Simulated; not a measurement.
# Charge state +1 of V_O in Al2O3 (R-3c), part 2 of 2

How does the lattice of Al2O3 (R-3c) respond to V_O at charge +1, and which states lie at the filling edge? The model is a cell of 90 host atoms with 1 O taken out.

Plane-wave PAW DFT, PBEsol; relaxation and single points of a defect supercell at fixed charge in a uniform background.

So far: Starting point; Relaxation, PBEsol.

### Step 3. Single point on the relaxed structure

Level of this step: plane-wave PAW DFT, PBEsol; single point of a charged defect supercell on the structure relaxed with PBEsol; PAW set soft_1.

The relaxed structure is kept and the sampling changed to a 2×2×2 shifted mesh. This run also reports how far each state near the gap is spread, and the spin density at the nuclei.

The sampling is now a 2×2×2 shifted mesh.

File qp1_M1.point/input.yaml:

```yaml
crystal:
  checkpoint: "../qp1_M1.relax.run"
  host: checkpoint
total_charge: 1
basis:
  ecutwfc: 420
  xc_grid: 2
hamiltonian:
  xc: pbesol
  pseudopotentials: { kind: paw, paw: { folder: soft_1 }, xc_functional: pbe }
kpoints:
  mp_grid: { grid: [2, 2, 2], shift: [0.5, 0.5, 0.5] }
magnetization:
  spin_polarized: true
  initial_magnetization: 1
  spin_locking: { lock_magnetization: hard }
scf:
  occupations: { method: fermi_dirac, width: 0.01 }
  max_iter: 80
output:
  forces: true
  eigenvalues: true
  charged_corrections:
    epsilon: [3.29, 3.29, 3.26]
    static_epsilon: [9.66, 9.66, 11.75]
    defect_position: [0.537221, 0.435277, 0.416667]
  eigenstates: { localisation: true }
  populations: true
  efg: {}
  band_densities: [{ bands: [v1, v1] }, { bands: [c1, c1] }]
  write_density: true
  write_potential: true
  volumetric_format: npy
checkpoint:
  read: "../qp1_M1.relax.run"
  write: "../qp1_M1.point.run"
  compress: false
  write_wavefunctions: false
  write_every: 100000
```

Run with:

```sh
> dft run input.yaml --threads 4 --pin off --max-ram 7536MiB --backend cpu --events-out ev --progress --plain --runs-dir out
```

Numbers of over 12 decimals in the logs are rounded to 6 here.

Output:

```text
[...]
crystal.checkpoint: the structure is that of <dir>, a `relax` run, at its step 5: its result, under pbesol at a charge of 1 e; 89 atoms read, 0 with a starting moment; crystal.structure_sha256 for this input is
[...]
Crystal: 89 atoms, lattice volume = 770.306 Å³
Basis set: ecut = 420 eV, 15025 PW (Γ), exchange–correlation on 120×120×180 points (8 copies of the dense FFT grid, shifted against one another)
Bands: 302, of which v1, the nominal top of the filled ones, is band 213 counted from 1 (212 counted from 0)
Symmetry: 1 space group operations
[...]
k-points: 4 of 8 (time reversal used)
[...]
Starting moments: Σ|m| = 1 μB on 89 of 89 sites; this step starts from the density that it was given
[...]
iter 1 solved again at ethr=3.16e-6 eV; its pass at ethr=3.10e-3 eV (dr2=1.34e-2 eV) is discarded
[...]
SCF iter   7: F=-48755.238748 eV  HF=-48755.238748 eV  |F-HF|=1.22e-8  |Δ(HF+E_count)|=   5.03e-9  Δρ=9.98e-7 (↑9.46e-7 ↓9.98e-7)  dr2=2.23e-8  dr2_m=3.44e-10  M=1.000 μB ∫|m|=1.027 μB  ethr=2.35e-11  ⟨swp⟩=19.5  Hψ=17278  notcnv=0
SCF 1 converged in 7 iterations: F = -48755.238748 eV  dr2 = 2.23e-8
[...]
SCF converged after 7 iterations
Stability checked in part: among states of this total moment the steps that led to this state did not find it unstable. No probe was made; neither looks for a lower state of another moment (fixed_total_moment; see scf.lower_state_search)
Magnetization: 1.0000 μB (213.0000 up, 212.0000 down)
Absolute magnetization: 1.0292 μB (∫|ρ↑−ρ↓|, with the PAW one-centre terms)
[...]
Per-site moments (μB) at R_I (Å): [(-1.6592448591263805e-5, 0.767370), (4.3531345998701065e-5, 0.765398), (-6.544718949235406e-5, 0.765456), [... 86 left out ...]
Free energy (F): -48755.238748 eV
[...]
Internal energy: -48755.238748 eV  (E = F + TS)
E sigma→0 (E₀):  -48755.238748 eV
Fermi energy:    10.495121 (↑ 11.887966, ↓ 9.245824) eV
[...]
--- Forces (eV/Å), atoms counted from 1 ---
  atom   1  Al    -0.00114947    -0.00679104     0.00027845
  atom   2  Al    -0.00721389    -0.00591402     0.00450440
  [... 2 atoms left out ...]
  atom   5  Al    -0.03028857    -0.01442027    -0.01441920
  [... 8 atoms left out ...]
  atom  14  Al    -0.02561677    -0.01079214     0.01326972
  [... 12 atoms left out ...]
  atom  27  Al    -0.01407643     0.02451877     0.02012188
  [... 7 atoms left out ...]
  atom  35  Al     0.02794315     0.01675292    -0.01067480
  [... 2 atoms left out ...]
  atom  38  O      0.04461088    -0.00495329     0.00127141
  [... 10 atoms left out ...]
  atom  49  O      0.01283960    -0.00968090    -0.01292592
  atom  50  O      0.03176607    -0.01907020    -0.03710946
  [... 12 atoms left out ...]
  atom  63  O      0.01138428     0.01767825     0.00110800
  [... 11 atoms left out ...]
  atom  75  O      0.01815065     0.01001852     0.01644338
  [... 9 atoms left out ...]
  atom  85  O     -0.03017518    -0.00697621     0.01276266
  [... 4 atoms left out ...]
  max |Σ_I F_I| component: 4.13e-6 eV/Å
--- PAW observables at the nuclei: V_zz in 10²¹ V/m², potentials from the cell's mean, atoms counted from 1 ---
  [... 8 lines on atoms farther from the defect left out ...]
  atom   5  Al V_zz =    +1.628751   η = 0.2308   by run symmetry: allowed
            electrostatic potential = -1231.229114 V   contact ρ = 10082.449066 e/Å³   contact ρ_s (e/Å³): all electrons +0.204206, valence +0.212381
  [... 16 lines on atoms farther from the defect left out ...]
  atom  14  Al V_zz =    +1.611106   η = 0.2316   by run symmetry: allowed
[...]
atom  27  Al V_zz =    +2.196088   η = 0.2660   by run symmetry: allowed
[...]
atom  35  Al V_zz =    +2.213186   η = 0.2581   by run symmetry: allowed
[...]
atom  38  O  V_zz =    -4.244828   η = 0.3311   by run symmetry: allowed
[...]
atom  49  O  V_zz =    -4.616344   η = 0.7128   by run symmetry: allowed
[...]
atom  50  O  V_zz =    -4.615036   η = 0.7141   by run symmetry: allowed
[...]
atom  63  O  V_zz =    -4.249843   η = 0.3276   by run symmetry: allowed
[...]
atom  75  O  V_zz =    -3.635604   η = 0.6029   by run symmetry: allowed
[...]
atom  85  O  V_zz =    -3.629274   η = 0.6052   by run symmetry: allowed
[...]
F Makov-Payne    = n/a  (the rows are of the electrons' constant alone; dft place-levels tells what screens the charge)
[...]
--- Band table (eV; the first three rows and the last of 8) ---
[...]
[... further k-points left out ...]
--- Löwdin populations: 89 sites ---
  site symbol       q [e]    m [muB]
     0     Al      1.7403     0.0017
     1     Al      1.7363     0.0004
  [... 2 atoms left out ...]
     4     Al      1.7844     0.1039
  [... 8 atoms left out ...]
    13     Al      1.7851     0.1049
  [... 12 atoms left out ...]
    26     Al      1.8463     0.2130
  [... 7 atoms left out ...]
    34     Al      1.8454     0.2115
  [... 2 atoms left out ...]
    37      O      6.7593     0.0293
  [... 10 atoms left out ...]
    48      O      6.7590     0.0292
    49      O      6.7590     0.0295
  [... 12 atoms left out ...]
    62      O      6.7596     0.0295
  [... 11 atoms left out ...]
    74      O      6.7685     0.0146
  [... 9 atoms left out ...]
    84      O      6.7684     0.0145
  [... 4 atoms left out ...]
  spilling = 0.007933 (of n_electrons = 425.000000)
--- Band densities, each state counted as filled ---
  window                                       electrons  max residual (eV)  cut levels
  bands: [v1, v1]                    1.000000 + 1.000000             4.9e-4           0
  bands: [c1, c1]                    1.000000 + 1.000000             2.2e-4           0
```

Wall time 3 min (4 threads of Arm Neoverse V1, shared host); peak memory 4.6 GiB; 11 min of CPU time.

Under PBEsol at a 2×2×2 shifted mesh the largest force component on this structure is 0.05 eV/Å.

States next to the filling edge at the first k-point, on the run's own zero (eigenstates.tsv). The participation number counts the atoms that a state is spread over, of 89; bands count from 0.

```
spin  band  energy (eV)  occupation  participation  largest share on  share
down   206        7.141        1.00           39.6               O55   0.06
down   207        7.151        1.00           40.3               O76   0.05
down   208        7.166        1.00           36.7               O53   0.07
down   209        7.196        1.00           38.4               O66   0.06
down   210        7.234        1.00           51.4               O74   0.03
down   211        7.311        1.00           45.0               O84   0.04
down   212       11.277        0.00           10.3              Al35   0.18
down   213       14.497        0.00           28.4              Al27   0.13
down   214       14.836        0.00           14.1              Al35   0.20
down   215       15.112        0.00           54.4              Al27   0.08
down   216       15.394        0.00           30.5               Al5   0.13
  up   207        7.147        1.00           39.9               O76   0.05
  up   208        7.162        1.00           36.3               O53   0.07
  up   209        7.193        1.00           38.0               O66   0.06
  up   210        7.230        1.00           50.5               O74   0.03
  up   211        7.308        1.00           44.2               O84   0.04
  up   212        9.884        1.00           10.2              Al35   0.18
  up   213       13.985        0.00            9.8              Al27   0.25
  up   214       14.293        0.00           13.5              Al35   0.17
  up   215       14.918        0.00           51.5              Al14   0.06
  up   216       15.086        0.00           34.2               Al5   0.12
  up   217       15.660        0.00           71.7              Al14   0.05
```

Under PBEsol at the first k-point of a 2×2×2 shifted mesh, the highest filled state is spin up, spread over 10 of 89 atoms, and the lowest empty one, 1.39 eV above it, is spin down, spread over 10 of 89 atoms.

Löwdin populations of the atoms near the centre, and their excess over far atoms of the same element, which can also hold differences between inequivalent host sites (the log counts sites from 0):

```
atom  distance from the centre (Å)  electrons  excess
Al27                          1.97      1.846   0.108
Al35                          1.97      1.845   0.107
 Al5                          2.07      1.784   0.046
Al14                          2.07      1.785   0.047
 O63                          2.47      6.760  -0.010
 O38                          2.47      6.759  -0.010
 O49                          2.59      6.759  -0.010
 O50                          2.60      6.759  -0.010
```

The atoms' spheres hold 0.28 of the 1 μB, none over 0.03 μB.

Contact couplings A = (2/3) μ0 ge μB gN μN ρs / (2S h), for each element's most abundant magnetic isotope:

```
atom  isotope  distance from the centre (Å)  contact spin density (e/Å³)  A (MHz)
Al27     27Al                          1.97                        0.926    159.9
Al35     27Al                          1.97                        0.916    158.3
Al14     27Al                          2.07                        0.209     36.1
 Al5     27Al                          2.07                        0.204     35.3
 O50      17O                          2.60                        0.269    -24.1
 O49      17O                          2.59                        0.267    -24.0
 O38      17O                          2.47                        0.250    -22.5
 O63      17O                          2.47                        0.247    -22.1
 O88      17O                          2.71                        0.153    -13.7
 O79      17O                          2.71                        0.151    -13.6
```

Spin density in the ac plane at fractional y = 0.435, through the centre, with atoms of O within 0.45 Å of it.

Values in units of 1e-2 e/Å³, 13 rows by 16 columns, each cell a mean:
```
0.0 0.0 0.0 0.0 0.0 0.0 0.0 0.0 0.0 0.0 0.0 0.0 0.0 0.0 0.0 0.0
0.0 0.0 0.0 0.0 0.0 0.0 0.0 0.0 0.0 0.0 0.0 0.0 0.0 0.0 0.0 0.0
0.0 0.0 0.0 0.0 0.0 0.0 0.0 0.0 0.0 0.0 0.0 0.0 0.0 0.0 0.0 0.0
0.0 0.0 0.0 0.1 0.1 0.0 0.0 0.0 0.0 0.0 0.0 0.0 0.0 0.1 0.0 0.0
0.0 0.0 0.0 0.0 0.0 0.0 0.0 0.0 0.0 0.0 0.0 0.0 0.0 0.0 0.0 0.0
0.0 0.0 0.0 0.0 0.0 0.0 0.0 0.1 0.2 0.1 0.0 0.0 0.0 0.0 0.0 0.0
0.1 0.1 0.1 0.0 0.2 0.0 1.4 4.1 5.2 4.1 2.1 0.6 0.0 0.1 0.0 0.0
0.2 0.4 0.9 1.9 4.1 0.5 2.4 6.8 9.5 9.7 7.5 3.2 0.4 1.4 1.1 0.5
0.0 0.1 0.1 0.0 0.1 0.1 1.3 3.6 4.7 4.8 3.8 1.3 0.1 0.0 0.0 0.0
0.0 0.0 0.0 0.0 0.0 0.0 0.0 0.1 0.2 0.1 0.0 0.1 0.0 0.0 0.0 0.0
0.0 0.0 0.0 0.0 0.0 0.0 0.0 0.0 0.0 0.0 0.0 0.0 0.1 0.0 0.0 0.0
0.0 0.0 0.0 0.1 0.0 0.0 0.0 0.0 0.0 0.0 0.0 0.0 0.0 0.0 0.1 0.0
0.0 0.0 0.0 0.0 0.0 0.0 0.0 0.0 0.0 0.0 0.0 0.0 0.0 0.0 0.0 0.0
```
Columns run along a (8.3 Å), rows up along c (13.0 Å). Atoms in or near the plane, at fractional coordinates: O at (0.24, 0.42), O at (0.56, 0.75), O at (0.90, 0.08), O at (0.20, 0.08), O at (0.87, 0.75), O at (0.23, 0.75), O at (0.56, 0.08), O at (0.90, 0.42).

Electrostatic potential energy in the ac plane at fractional y = 0.435, through the centre, with atoms of O within 0.45 Å of it. With pseudopotentials it is smooth inside the atoms' cores, unlike the true potential.

Ten even steps from '_' (-28 eV) to '@' (13 eV), each cell a mean:
```
++++++##@@@@@@%%##**##%%@@@@@@@@@@@@@@@@@@%%##
######%%@@@@@@@@####%%@@@@@@@@@@%%%%@@@@@@@@%%
@@@@@@@@@@@@@@%%####%%@@@@@@%%##****##@@@@@@@@
@@@@@@@@@@@@%%##****##%%@@@@%%**++++##%%@@@@@@
@@@@@@@@##**##**++++**%%****####**####****%%@@
%%%%%%**____::######%%++____::##@@%%++____..%%
********::..==%%@@@@@@**....--%%%%%%**....--##
++++++##%%%%@@@@@@@@@@@@@@%%%%**++**##%%%%%%##
##**##%%@@@@@@@@@@@@@@@@@@@@##**++++##%%@@@@%%
%%##%%@@@@@@@@@@%%%%@@@@@@@@%%######%%@@@@@@@@
%%##%%@@@@@@%%##****##%%@@@@@@@@@@@@@@@@@@@@@@
**++**%%@@@@%%**++++**%%@@@@@@@@@@@@@@@@@@@@##
++++++####++**######%%%%@@@@@@@@@@@@@@%%**####
########..____++%%@@@@@@@@@@@@@@@@@@%%::____++
@@@@@@%%==....**%%%%@@@@@@@@%%##****##--..::##
@@@@@@@@@@%%%%##****##%%@@@@%%**++++**%%%%@@@@
@@@@@@@@@@@@%%**++++**%%@@@@@@##****##%%@@@@@@
@@%%%%@@@@@@@@%%####%%@@@@@@@@%%####%%@@@@@@@@
******%%@@@@@@@@@@@@@@@@@@@@@@%%####@@@@@@@@%%
++++++##%%@@@@@@@@@@@@@@@@@@%%******##@@@@%%##
##**####****%%@@@@@@@@@@****##**++++####****##
%%%%%%--____--%%%%%%%%--____==########::____--
%%%%%%++....++##****##++..::**@@@@@@@@==....++
**++**%%%%%%%%**++++**%%%%@@@@@@@@@@@@@@%%%%##
```
Columns run along a (8.3 Å; values clipped at the 3rd and 97th percentile), rows up along c (13.0 Å). Atoms in or near the plane, at fractional coordinates: O at (0.24, 0.42), O at (0.56, 0.75), O at (0.90, 0.08), O at (0.20, 0.08), O at (0.87, 0.75), O at (0.23, 0.75), O at (0.56, 0.08), O at (0.90, 0.42).

Valence density in the ac plane at fractional y = 0.435, through the centre, with atoms of O within 0.45 Å of it. It is the smooth field of the valence electrons, not physical close to the nuclei.

Ten steps, logarithmic in the rise over the least value, from '_' (0.1 e/Å³) to '@' (6.4 e/Å³), each cell a mean:
```
----::::......--====--::..____....::..__....::
====--::..__::==++++==::..__..::====--..__..--
----::..____::--++++==::..__..--====--..__..::
....____....::::----::::::::::::::::::::::....
____..--++**++--::..--==****++--::::==****++--
::..--**%%@@%%++--::==##@@@@%%++----**@@@@%%++
::::--**%%%%##==::..--**%%@@##++::--**%%@@##++
::::::--====--..____..::======--::::--======--
--==--::....__....::........::::--::::......::
++++++--..__..::--==--::__..::--====::..__..--
==++==--..__..::====--::____..------..____..--
------::::::::::::::::..______....____....::::
::..::--++****==--........________..--++**++==
--::--++%%@@@@##==............__..::++%%@@%%**
::..::==##@@%%**--................--++##%%%%++
______..--====--::......__......::::--======::
..::::..__..::::----::..__..::--====--::..____
--====::..__::--====--..__..::==**++==::____..
--====::..__..::----::..__..::==++++--..__..::
::::::::::....__....__....::::::----::::::::::
--::--++****==::____::==****++--..::--++****++
==--==##@@@@##==::::==##@@@@##==::::++%%@@@@##
==::==##@@%%**==::::==##%%%%**--....==##@@%%**
::::::======--::::::::--====--..____..--====--
```
Columns run along a (8.3 Å), rows up along c (13.0 Å). Atoms in or near the plane, at fractional coordinates: O at (0.24, 0.42), O at (0.56, 0.75), O at (0.90, 0.08), O at (0.20, 0.08), O at (0.87, 0.75), O at (0.23, 0.75), O at (0.56, 0.08), O at (0.90, 0.42).

### Step 4. What came out

```
charge                                                                 : +1
total moment                                                           : 1.00 μB, locked in the input
energy gained in the first finished relaxation of this state as set up : 3.27 eV, from the randomly displaced start
largest displacement from the ideal sites                              : 0.11 Å
atoms nearest to the centre                                            : Al 1.97, Al 1.97, Al 2.07, Al 2.07, O 2.47, O 2.47 Å
correction by place-levels, image charge and alignment (PBEsol)        : 0.08 eV
highest filled state at the first k-point                              : spin up, spread over 10 of 89 atoms
lowest empty state at the first k-point                                : 1.39 eV above it, spin down, spread over 10 of 89 atoms
largest contact hyperfine coupling                                     : 160 MHz (27Al, Al27)
```

**Reading.** At charge +1 the cell relaxes by 3.27 eV from its start (a figure that depends in part on that start) in its first finished relaxation; after the last one (PBEsol) atoms stand up to 0.11 Å from the ideal sites; at the first k-point the highest filled state is spread over 10 of 89 atoms and the lowest empty one lies 1.39 eV above it. place-levels (PBEsol) holds charge +1 at 1 μB, and puts (+2/+1) at 2.33 eV and (+1/0) at 2.80 eV above the valence top, with a gap of 6.04 eV. The energy fell by 3.269 eV from the randomly displaced start; against the sites as typed, Al35 ends farthest off, by 0.11 Å. Against a neutral run at the same places, place-levels reads the difference in charge as narrow (0.84 Å where it is widest against the cell, wide from 1.24 Å); the carrier so read can be that of either run. Keep in mind: the images are only 8.3 Å apart; PBEsol makes the gap too small and tends to spread out bound carriers.

[Logs are printed without paths, hosts, clocks, repeated set-up lines and the standing remarks that a program may print on its own settings, such as how far it seeks lower states.]

[Hosts, paths, dates, database ids (printed as entryN), source tags and the programs' standing remarks are cut or masked in the printed files.]

[A defect's name tells the site on which it was built; relaxed atoms can leave that site.]

[For some hosts the program warned that the k-mesh of the response run may be too coarse for force constants and the static dielectric constant; such warnings are not shown here.]
